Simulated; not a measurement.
# Tc of Lu (P6_3/mmc) from its phonons, part 2 of 2

Each step names its level of theory.

So far, log mean phonon energy ħω_log (meV): step 2 (coupling and resistivity: PseudoDojo files) 10.3.

### Step 3. Resistivity: finite displacements

Finite displacements in a supercell are the other road to force constants and couplings; here with the base functional.

This step: DFT PBE, scalar-relativistic, plane waves, PAW.

Contents of input.yaml:

```yaml
crystal:
  lattice:
    - [3.5047617492, 0.0, 0.0]
    - [-1.7523808746, 3.035212709, 0.0]
    - [0.0, 0.0, 5.4630268979]
  atoms:
    - { symbol: Lu, position: [0.3333333333, 0.6666666667, 0.25] }
    - { symbol: Lu, position: [0.6666666667, 0.3333333333, 0.75] }
kpoints:
  mp_grid: { grid: [9, 9, 4] }
hamiltonian:
  xc: pbe
scf:
  occupations: { method: methfessel_paxton, width: 0.2 }
output:
  eigenvalues: true
phonons:
  method: fd
  supercell: [3, 3, 1]
  temperatures: { t_max: 1000, t_step: 50 }
  qpath:
    path:
      - [[0.0, 0.0, 0.0], [0.5, 0.0, 0.0], [0.33333333, 0.33333333, 0.0], [0.0, 0.0, 0.0], [0.0, 0.0, 0.5], [0.5, 0.0, 0.5], [0.33333333, 0.33333333, 0.5], [0.0, 0.0, 0.5]]
      - [[0.5, 0.0, 0.5], [0.5, 0.0, 0.0]]
      - [[0.33333333, 0.33333333, 0.5], [0.33333333, 0.33333333, 0.0]]
    npoints: 10
  electrical_resistivity:
    mesh: [12, 12, 8]
    temperatures: [20.0, 50.0, 80.0, 100.0, 150.0, 200.0, 273.0, 300.0, 400.0, 500.0, 600.0, 800.0]
  superconductivity: { mesh: [12, 12, 8], eliashberg_equations: false }
```

The run is started by

```console
> dft run input.yaml --threads 4 --pin off --max-ram 10240MiB --backend cpu --events-out ev --progress --plain --runs-dir out
```

Numbers of over 12 decimals in the logs are rounded to 6 here.

What it wrote:

```text
band count auto-derived: 31 (N_el = 50.0; filled up to band 25; 30 by the electrons, moments and atoms)
[...]
Crystal: 18 atoms, lattice volume = 523.026 Å³
Basis set: ecut = 420 eV, 10213 PW (Γ), exchange–correlation on 144×144×80 points (8 copies of the dense FFT grid, shifted against one another)
Bands: 279, of which v1, the nominal top of the filled ones, is band 225 counted from 1 (224 counted from 0)
Symmetry: 216 space group operations
k-points: 9 of 36
[...]
SCF iter   1: F=—  HF=-265183.770391 eV  |F-HF|=—  |Δ(HF+E_count)|=         —  Δρ=1.30e-7  dr2=6.20e-11  ethr=1.00e-12  ⟨swp⟩=3.0  Hψ=6298  notcnv=0
[...]
SCF iter   2: F=-265183.770391 eV  HF=-265183.770391 eV  |F-HF|=1.16e-10  |Δ(HF+E_count)|=  5.82e-11  S|Δr|=    0.00e0  Δρ=7.55e-8  dr2=1.94e-11  ethr=1.00e-12  ⟨swp⟩=5.2  Hψ=10276  notcnv=0
SCF 1 converged in 2 iterations: F = -265183.770391 eV  dr2 = 1.94e-11
[...]
Symmetry: 1 space group operations
k-points: 19 of 36 (time reversal used)
iter 1 solved again at ethr=1.08e-8 eV; its pass at ethr=3.10e-3 eV (dr2=4.84e-5 eV) is discarded
[...]
SCF iter  13: F=-265183.770375 eV  HF=-265183.770375 eV  |F-HF|=5.82e-11  |Δ(HF+E_count)|=  5.82e-11  S|Δr|=    0.00e0  Δρ=1.38e-8  dr2=1.29e-12  ethr=1.00e-12  ⟨swp⟩=6.6  Hψ=31446  notcnv=0
SCF 2 converged in 13 iterations: F = -265183.770375 eV  dr2 = 1.29e-12
[...]
Crystal: 2 atoms, lattice volume = 58.114 Å³
Basis set: ecut = 420 eV, 1105 PW (Γ), exchange–correlation on 48×48×80 points (8 copies of the dense FFT grid, shifted against one another)
Bands: 31, of which v1, the nominal top of the filled ones, is band 25 counted from 1 (24 counted from 0)
Symmetry: 24 space group operations
k-points: 36 of 324
[...]
SCF iter   1: F=—  HF=-29464.871123 eV  |F-HF|=—  |Δ(HF+E_count)|=         —  Δρ=2.10e-3  dr2=1.84e-3  ethr=1.77e-3  ⟨swp⟩=5.2  Hψ=4675  notcnv=0
[...]
SCF iter  10: F=-29464.863377 eV  HF=-29464.863377 eV  |F-HF|=3.64e-12  |Δ(HF+E_count)|=  9.82e-11  S|Δr|=    0.00e0  Δρ=1.27e-7  dr2=6.87e-12  ethr=1.00e-12  ⟨swp⟩=4.0  Hψ=3684  notcnv=0
SCF 3 converged in 10 iterations: F = -29464.863377 eV  dr2 = 6.87e-12
NSCF: frozen V_eff on 95 k-points
SCF converged after 2 iterations
[...]
Free energy (F): -265183.770391 eV
[...]
Internal energy: -265183.817321 eV  (E = F + TS)
E sigma→0 (E₀):  -265183.782124 eV
Entropy (-TS):   0.046930 eV (2.607 meV/atom)
Fermi energy:    13.759352 eV
[...]
--- Band table (eV; the first three rows and the last of 9) ---
  k-point 0: bands = [... 221 lower, 13.2525, 13.2525, 13.2525, 13.2525, 13.2525, 13.8172, 13.8172, 13.8172, ... 50 higher]
  k-point 1: bands = [... 221 lower, 13.4290, 13.4290, 13.4290, 13.4290, 13.4290, 13.9978, 13.9978, 13.9978, ... 50 higher]
  k-point 2: bands = [... 221 lower, 13.9909, 13.9909, 13.9909, 13.9909, 13.9909, 13.9909, 13.9909, 13.9909, ... 50 higher]
  k-point 8: bands = [... 221 lower, 13.9230, 13.9287, 13.9287, 13.9287, 13.9287, 13.9287, 13.9287, 14.5017, ... 50 higher]
--- Phonons: 1 displaced member + reference (amplitude 0.0025 Å, Σ member SCF iterations 13) ---
  symmetry images taken by strict's conditions (phonons.symmetry_images: auto; settled by the scattering of the electrons by the phonons, which is asked for)
  ASR residual: 2.188e-5 → 0.000e0 eV/Å²; symmetrization residual: 2.442e-5 eV/Å²
  largest component of a force at the reference: 1.2e-17 eV/Å
  ASR residual per site (eV/Å²): 2.19e-5 2.19e-5
  Γ frequencies (cm⁻¹): 0.00 0.00 0.00 75.37 75.37 122.82
[...]
--- Electrical resistivity: potentials and phonons of a 3×3×1 supercell ---
[...]
at the Fermi level of each mesh (of a tensor a third of its trace):
[...]
12×12×8                     1.6659              4.0799    0.4580    0.5007          10.301
          6×6×4                     1.5431              3.4424    0.4334    0.5016          10.368
  resistivity on the deck's mesh, µΩ·cm:
[...]
20.00     1.4827e-1              no     1.8085e-1     1.8085e-1     8.3128e-2       2.5906e-1         1.8232e-1
     50.00      3.5609e0              no      4.3349e0      4.3349e0      2.0127e0        4.1582e0          3.5288e0
     80.00      8.4431e0              no      1.0271e1      1.0271e1      4.7873e0        9.0168e0          8.0816e0
    100.00      1.1529e1              no      1.4021e1      1.4021e1      6.5458e0        1.2143e1          1.0972e1
    150.00      1.8794e1              no      2.2832e1      2.2832e1      1.0717e1        1.9645e1          1.7810e1
    200.00      2.5774e1              no      3.1275e1      3.1275e1      1.4773e1        2.6940e1          2.4401e1
    273.00      3.5854e1              no      4.3432e1      4.3432e1      2.0697e1        3.7568e1          3.3934e1
    300.00      3.9592e1              no      4.7933e1      4.7933e1      2.2910e1        4.1535e1          3.7472e1
    400.00      5.3577e1              no      6.4737e1      6.4737e1      3.1256e1        5.6481e1          5.0710e1
    500.00      6.7783e1              no      8.1748e1      8.1748e1      3.9855e1        7.1809e1          6.4138e1
    600.00      8.2156e1              no      9.8887e1      9.8887e1      4.8693e1        8.7431e1          7.7692e1
    800.00      1.1113e2              no      1.3321e2      1.3321e2      6.6992e1        1.1922e2          1.0489e2
[...]
vibrations of 9 cells: unjudged by the run; compare a larger repeat
[...]
--- Superconductivity: potentials and phonons of a 3×3×1 supercell ---
[...]
mesh         λ    ħω_log (meV)  μ* declared at (meV)
        12×12×8    0.4580          10.301               10.883
          6×6×4    0.4334          10.368               10.890
  λ by the species' shares of the modes' patterns: Lu 0.4580
[...]
0.08      1.395         1.422             -             -             -             -              -
      0.10      1.000         1.018             -             -             -             -              -
      0.12      0.678         0.689             -             -             -             -              -
      0.13      0.544         0.553             -             -             -             -              -
      0.14      0.428         0.434             -             -             -             -              -
      0.16      0.246         0.249             -             -             -             -              -
      0.20      0.053         0.054             -             -             -             -              -
[...]
vibrations of 9 cells: unjudged by the run; compare a larger repeat
[...]
```

Elapsed: 2.3 min, on 4 threads of Intel Xeon Platinum 8488C (Sapphire Rapids), shared host; peak memory 4.2 GiB.

Numbers from this step:

| Item | Value |
| --- | --- |
| volume per atom | 29.06 Å³ |
| zero point energy | 0.03244 eV/cell |
| resistivity at 300 K | 39.59 μΩ cm, mean of the axes |
| coupling constant λ | 0.458 |
| transport coupling constant λ_tr | 0.4877, 0.4877, 0.5266 (xx, yy, zz) |
| Drude plasma energy | 3.407, 3.407, 5.169 eV (xx, yy, zz) |
| resistivity times mean free path | 14.73, 14.73, 6.146 × 10⁻¹⁶ Ω m² (xx, yy, zz) |
| coupling λ by branch | 0.0797, 0.0897, 0.0693, 0.0798, 0.0761, 0.0634 (branches by rank of frequency) |

Transition temperatures:

| μ* | McMillan Tc (K) | Allen–Dynes Tc (K) |
| --- | --- | --- |
| 0.08 | 1.4 | 1.42 |
| 0.1 | 1 | 1.02 |
| 0.12 | 0.678 | 0.689 |
| 0.13 | 0.544 | 0.553 |
| 0.14 | 0.428 | 0.434 |
| 0.16 | 0.246 | 0.249 |
| 0.2 | 0.0531 | 0.0537 |

### Step 4. Coupling and resistivity: r2SCAN at its own relaxed cell

The functional sets the lattice constant, the bands and the force constants.

This step: DFT r2SCAN, scalar-relativistic, plane waves, PAW.

input.yaml: that of step 3 with these lines changed.

```diff
@@ -2,5 +2,5 @@
   lattice:
-    - [3.5047617492, 0.0, 0.0]
-    - [-1.7523808746, 3.035212709, 0.0]
-    - [0.0, 0.0, 5.4630268979]
+    - [3.5010295204, 0.0, 0.0]
+    - [-1.7505147602, 3.0319805041, 0.0]
+    - [0.0, 0.0, 5.4589806088]
   atoms:
@@ -11,3 +11,3 @@
 hamiltonian:
-  xc: pbe
+  xc: r2scan
 scf:
@@ -17,4 +17,4 @@
 phonons:
-  method: fd
-  supercell: [3, 3, 1]
+  method: dfpt
+  qmesh: [3, 3, 1]
   temperatures: { t_max: 1000, t_step: 50 }
```

What it wrote:

```text
band count auto-derived: 31, from the close of a first SCF at 30 (N_el = 50.0; filled up to band 25; 30 by the electrons, moments and atoms)
[...]
Crystal: 2 atoms, lattice volume = 57.947 Å³
Basis set: ecut = 500 eV, 1459 PW (Γ), exchange–correlation on 135×135×200 points (125 copies of the dense FFT grid, shifted against one another)
Bands: 30, of which v1, the nominal top of the filled ones, is band 25 counted from 1 (24 counted from 0)
Symmetry: 24 space group operations
k-points: 95 of 324 (irreducible under 2 space group operations, time reversal used)
[...]
SCF iter   1: F=—  HF=-29487.417315 eV  |F-HF|=—  |Δ(HF+E_count)|=         —  Δρ=9.20e-3  dr2=3.00e-2  dr2_τ=2.08e-2  ethr=1.77e-3  ⟨swp⟩=4.9  Hψ=10728  notcnv=0
[...]
SCF iter   7: F=-29487.406738 eV  HF=-29487.406738 eV  |F-HF|=3.77e-8  |Δ(HF+E_count)|=   2.77e-6  S|Δr|=    0.00e0  Δρ=9.29e-6  dr2=3.19e-8  dr2_τ=3.78e-9  ethr=2.00e-10  ⟨swp⟩=4.9  Hψ=15462  notcnv=0
SCF 1, on 30 bands, converged in 7 iterations: F = -29487.406738 eV; the run's SCF on all bands comes behind
[...]
Bands: 31, of which v1, the nominal top of the filled ones, is band 25 counted from 1 (24 counted from 0)
[...]
SCF iter   7: F=-29487.406738 eV  HF=-29487.406738 eV  |F-HF|=1.82e-11  |Δ(HF+E_count)|=  1.09e-11  S|Δr|=    0.00e0  Δρ=8.85e-8  dr2=3.17e-12  dr2_τ=2.73e-13  ethr=1.00e-12  ⟨swp⟩=6.0  Hψ=15306  notcnv=0
SCF 2 converged in 7 iterations: F = -29487.406738 eV  dr2 = 3.17e-12
DFPT response loops at Γ: preconditioner auto → Kerker (q_TF=auto, 2.662 Å⁻¹) (partly filled bands, converged f_vac=0.000); β = 1.00, the filter's whole step (`scf.mixing.beta` (0.50) is not read by the response loops under this deck's `scf.mixing.preconditioner`; to damp them name `kerker` or `kerker_dos`, under which they read `scf.mixing.beta`, and type it under 1.00, their step now; both keys bind the ground state too); Broyden in place of MSR1
[...]
k-points: 36 of 324
SCF iter   1: F=—  HF=-29487.417298 eV  |F-HF|=—  |Δ(HF+E_count)|=         —  Δρ=9.20e-3  dr2=3.00e-2  dr2_τ=2.08e-2  ethr=1.77e-3  ⟨swp⟩=4.9  Hψ=4058  notcnv=0
[...]
SCF iter   7: F=-29487.406738 eV  HF=-29487.406738 eV  |F-HF|=4.09e-8  |Δ(HF+E_count)|=   2.77e-6  S|Δr|=    0.00e0  Δρ=9.33e-6  dr2=3.22e-8  dr2_τ=3.84e-9  ethr=2.00e-10  ⟨swp⟩=2.9  Hψ=4846  notcnv=0
SCF 3, on 30 bands, converged in 7 iterations: F = -29487.406738 eV; the run's SCF on all bands comes behind
[...]
SCF iter   7: F=-29487.406738 eV  HF=-29487.406738 eV  |F-HF|=7.28e-12  |Δ(HF+E_count)|=    0.00e0  S|Δr|=    0.00e0  Δρ=8.94e-8  dr2=3.21e-12  dr2_τ=3.03e-13  ethr=1.00e-12  ⟨swp⟩=3.1  Hψ=2793  notcnv=0
SCF 4 converged in 7 iterations: F = -29487.406738 eV  dr2 = 3.21e-12
[...]
SCF converged after 14 iterations (7 of them on 30 bands)
[...]
Free energy (F): -29487.406738 eV
[...]
Internal energy: -29487.411653 eV  (E = F + TS)
E sigma→0 (E₀):  -29487.407967 eV
Entropy (-TS):   0.004915 eV (2.458 meV/atom)
Fermi energy:    13.708989 eV
Step filling:    the computed levels leave a gap of 0.0000 eV = 0.0 smearing widths at the electron count; against every level under it full and every level over it empty, smearing changes F+E_penalty+E_count by +1.315 meV and its σ→0 estimate by +0.086 meV
[...]
--- Band table (eV; the first three rows and the last of 95) ---
  k-point 0: bands = [... 21 lower, 8.8468, 8.8512, 11.3072, 14.2756, 16.1624, 16.1624, 16.6563, 16.9681, ... 2 higher]
  k-point 1: bands = [... 21 lower, 8.8475, 8.8506, 10.6528, 14.3566, 15.9860, 15.9860, 16.1403, 16.5799, ... 2 higher]
  k-point 2: bands = [... 21 lower, 8.8490, 9.1668, 9.1668, 15.0822, 15.0822, 16.0735, 16.0735, 16.0735, ... 2 higher]
  k-point 94: bands = [... 21 lower, 8.8237, 11.5861, 11.5861, 13.9205, 13.9205, 14.8404, 14.8404, 17.0635, ... 2 higher]
--- Phonons (Γ-DFPT): 2 representative perturbations + reference, on 95 of 324 k-points (Σ response iterations 23) ---
  k mesh reduced under 2 symmetry operations, with k and −k counted as one. Each operation leaves every solved perturbation unchanged. A smaller set is not considered because the functional reads the kinetic-energy density
  ASR residual: 8.307e-5 → 0.000e0 eV/Å²; symmetrization residual: 2.503e-8 eV/Å²
  ASR residual per site (eV/Å²): 8.31e-5 8.31e-5
  Γ frequencies (cm⁻¹): 0.00 0.00 0.00 75.80 75.80 127.98
--- Phonons (arbitrary-q DFPT): 3 irreducible q on the 3×3×1 mesh ---
[...]
interpolated dispersion: 93 rows × 6 modes
[...]
--- Electrical resistivity: potentials and phonons of a 3×3×1 supercell ---
[...]
at the Fermi level of each mesh (of a tensor a third of its trace):
[...]
12×12×8                     1.5904              4.0543    0.4935    0.5504          10.359
          6×6×4                     1.3081              3.4529    0.4131    0.5009          10.602
  resistivity on the deck's mesh, µΩ·cm:
[...]
20.00     1.6122e-1              no     1.9832e-1     1.9832e-1     8.7023e-2       2.8215e-1         2.0769e-1
     50.00      3.9830e0              no      4.9317e0      4.9317e0      2.0856e0        4.7066e0          3.9394e0
     80.00      9.6221e0              no      1.1924e1      1.1924e1      5.0185e0        1.0327e1          9.0970e0
    100.00      1.3206e1              no      1.6370e1      1.6370e1      6.8802e0        1.3962e1          1.2391e1
    150.00      2.1677e1              no      2.6874e1      2.6874e1      1.1283e1        2.2730e1          2.0225e1
    200.00      2.9846e1              no      3.6995e1      3.6995e1      1.5547e1        3.1299e1          2.7808e1
    273.00      4.1632e1              no      5.1570e1      5.1570e1      2.1756e1        4.3781e1          3.8773e1
    300.00      4.5987e1              no      5.6944e1      5.6944e1      2.4072e1        4.8422e1          4.2829e1
    400.00      6.2159e1              no      7.6838e1      7.6838e1      3.2802e1        6.5770e1          5.7892e1
    500.00      7.8383e1              no      9.6685e1      9.6685e1      4.1779e1        8.3304e1          7.2980e1
    600.00      9.4582e1              no      1.1638e2      1.1638e2      5.0985e1        1.0091e2          8.7992e1
    800.00      1.2668e2              no      1.5503e2      1.5503e2      6.9977e1        1.3604e2          1.1754e2
[...]
vibrations of 9 cells: unjudged by the run; compare a larger repeat
[...]
--- Superconductivity: potentials and phonons of a 3×3×1 supercell ---
[...]
mesh         λ    ħω_log (meV)  μ* declared at (meV)
        12×12×8    0.4935          10.359               11.037
          6×6×4    0.4131          10.602               11.164
  λ by the species' shares of the modes' patterns: Lu 0.4935
[...]
0.08      1.849         1.889             -             -             -             -              -
      0.10      1.387         1.414             -             -             -             -              -
      0.12      0.995         1.013             -             -             -             -              -
      0.13      0.826         0.841             -             -             -             -              -
      0.14      0.675         0.687             -             -             -             -              -
      0.16      0.427         0.433             -             -             -             -              -
      0.20      0.125         0.127             -             -             -             -              -
[...]
vibrations of 9 cells: unjudged by the run; compare a larger repeat
[...]
```

It took 5.5 min on 4 threads; peak memory 1.9 GiB; 20 min of CPU time.

Numbers from this step:

```
volume per atom                                   : 28.97 Å³
zero point energy                                 : 0.03342 eV/cell
highest frequency, solved or plainly interpolated : 128 cm⁻¹
Debye temperature (second moment)                 : 171 K
resistivity at 300 K                              : 45.99 μΩ cm, mean of the axes
coupling constant λ                               : 0.4935
density of states at the Fermi level              : 1.59 states/eV a spin and cell
log mean phonon energy ħω_log                     : 10.36 meV
transport coupling constant λ_tr                  : 0.5383, 0.5383, 0.5747 (xx, yy, zz)
Drude plasma energy                               : 3.297, 3.297, 5.25 eV (xx, yy, zz)
resistivity times mean free path                  : 15.89, 15.89, 6.072 × 10⁻¹⁶ Ω m² (xx, yy, zz)
second-moment phonon energy ħω₂                   : 11.04 meV
coupling λ by branch                              : 0.0917, 0.102, 0.0736, 0.0884, 0.0751, 0.0623 (branches by rank of frequency)
```

Transition temperatures:

| μ* | McMillan Tc (K) | Allen–Dynes Tc (K) |
| --- | --- | --- |
| 0.08 | 1.85 | 1.89 |
| 0.1 | 1.39 | 1.41 |
| 0.12 | 0.995 | 1.01 |
| 0.13 | 0.826 | 0.841 |
| 0.14 | 0.675 | 0.687 |
| 0.16 | 0.427 | 0.433 |
| 0.2 | 0.125 | 0.127 |

The Eliashberg function α²F has structure finer than the step of the table below, so its rows give means over 0.5 meV, whole bins alone (the curve runs from 0.062 to 15.8 meV). Peaks (meV: height): α²F 11.84: 0.874, 13.57: 0.745; α²F tr 11.84: 1.18, 13.57: 1.05.

The Eliashberg function α²F by phonon energy; means over each step:

| phonon energy (meV) | α²F | α²F tr |
| --- | --- | --- |
| 1.0 | 5.9e-5 | 0 |
| 1.5 | 3.1e-4 | 7.7e-5 |
| 2.0 | 0.00118 | 2.7e-4 |
| 2.5 | 0.00276 | 7.0e-4 |
| 3.0 | 0.00482 | 0.00142 |
| 3.5 | 0.00821 | 0.00281 |
| 4.0 | 0.0123 | 0.00501 |
| 4.5 | 0.0172 | 0.00806 |
| 5.0 | 0.0222 | 0.0115 |
| 5.5 | 0.0290 | 0.0164 |
| 6.0 | 0.0383 | 0.0234 |
| 6.5 | 0.0516 | 0.0342 |
| 7.0 | 0.0671 | 0.0489 |
| 7.5 | 0.0890 | 0.0717 |
| 8.0 | 0.124 | 0.110 |
| 8.5 | 0.162 | 0.160 |
| 9.0 | 0.228 | 0.234 |
| 9.5 | 0.301 | 0.311 |
| 10.0 | 0.353 | 0.390 |
| 10.5 | 0.391 | 0.467 |
| 11.0 | 0.402 | 0.496 |
| 11.5 | 0.419 | 0.516 |
| 12.0 | 0.562 | 0.709 |
| 12.5 | 0.412 | 0.497 |
| 13.0 | 0.453 | 0.570 |
| 13.5 | 0.610 | 0.848 |
| 14.0 | 0.349 | 0.438 |
| 14.5 | 0.107 | 0.116 |
| 15.0 | 0.0580 | 0.0568 |
| 15.5 | 0.0278 | 0.0194 |

### Step 5. Summary of results

| Quantity | Value |
| --- | --- |
| meshes | q 3×3×1, k 9×9×4, scattering 12×12×8 |
| coupling constant λ | 0.493 |
| log mean phonon energy ħω_log | 10.4 meV |
| Allen–Dynes Tc at μ* = 0.1 | 1.41 K |
| Allen–Dynes Tc at μ* = 0.13 | 0.841 K |

What this shows: In the last run (r2SCAN, q 3×3×1, k 9×9×4, scattering 12×12×8), with λ = 0.49 and ħω_log = 10.4 meV, Tc at μ* = 0.13 is 0.83 K by McMillan's formula and 0.84 K by Allen and Dynes's. Raising μ* from 0.10 to 0.16 lowers the Allen–Dynes value from 1.4 to 0.43 K. By the run's own test λ is not converged in the fine mesh: it moves by 16 % between the two finest. The run's transport test calls it not converged in the mesh; ρ(300 K) moves by 53 % in the component that moves most. These meshes are coarse. Over the runs, λ takes the values 0.457, 0.458 and 0.493, in the order shown. The q mesh has one point along an axis, so branches along it are rough.  μ* is a typed number, phonons are harmonic, and spin fluctuations are left out; at μ* = 0.13 McMillan's formula turns 1 % in λ into about 5.1 % in Tc.

[Logs are printed without paths, hosts, clocks, repeated set-up lines and the standing remarks that a program may print on its own settings, such as how far it seeks lower states.]

[Hosts, paths, dates, database ids (printed as entryN), source tags and the programs' standing remarks are cut or masked in the printed files.]
